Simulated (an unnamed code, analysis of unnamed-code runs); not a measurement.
### Core levels around Al_i in Al2ZnS4 (Fd-3m)

The cell holds 57 atoms: 17 Al, 8 Zn and 32 S. Cell: a = 9.974 Å, b = 9.974 Å, c = 9.974 Å, α = 90.0°, β = 90.0°, γ = 90.0°. It derives from Al2ZnS4 (space group Fd-3m). Nearest the centre at fractional (0.491, 0.250, 0.250): Al57 at 0.99 Å, S33 at 2.20 Å, S43 at 2.27 Å, S47 at 2.28 Å, S25 at 2.35 Å, Al15 at 2.43 Å, Zn17 at 2.60 Å, Al11 at 3.35 Å. The cell carries charge +2.

```yaml
method: plane-wave PAW DFT, PBEsol; single point of a charged defect supercell with a full core hole on one atom; PAW set soft_1 (and 1 further level or step)
program: the unnamed code and analysis of the unnamed code runs 0.2.0
settings_of_one_run: cutoff 420 eV, 1×1×1 k-mesh, smearing width 0.01 eV, host energy dense -1125.3 eV/atom, host miss at planned k 0.0373588 eV/atom, planned k 1x1x1 Gamma-centred, hole atom 14, distance 2.431 Å, PAW set soft 1, cell from the host's, relaxed in a run of its own
cost: 7 runs, 1.7 min in all on 4 threads of Arm Neoverse V2, shared host (the runs of this entry)
notes: The cell carries charge +2 in a uniform background. One k-point samples the zone, so gaps and level spacings can miss the band edges. Limits: sampling at the zone centre alone can move energies of charged and open-shell states by tenths of an eV or more in cells of this size; PBEsol makes the gap too small and tends to spread out bound carriers.
shift_of_al_2p_on_al57_1p0_a_from_the_centre: -0.92 eV
shift_of_s_2p_on_s25_2p4_a_from_the_centre: +0.38 eV
shift_of_s_2p_on_s43_2p3_a_from_the_centre: +0.23 eV
shift_of_al_2p_on_al15_2p4_a_from_the_centre: +0.13 eV
```

The largest shift is -0.92 eV, on Al57: a lower binding energy, as for an atom that has gained charge or whose hole is screened by the defect's electrons. Total-energy differences hold the final-state screening. The far atom is only some ångströms off, so it stands for the bulk roughly; holes see their images.

[Logs are printed without paths, hosts, clocks, repeated set-up lines and the standing remarks that a program may print on its own settings, such as how far it seeks lower states.]

[Hosts, paths, dates, database ids (printed as entryN), source tags and the programs' standing remarks are cut or masked in the printed files.]
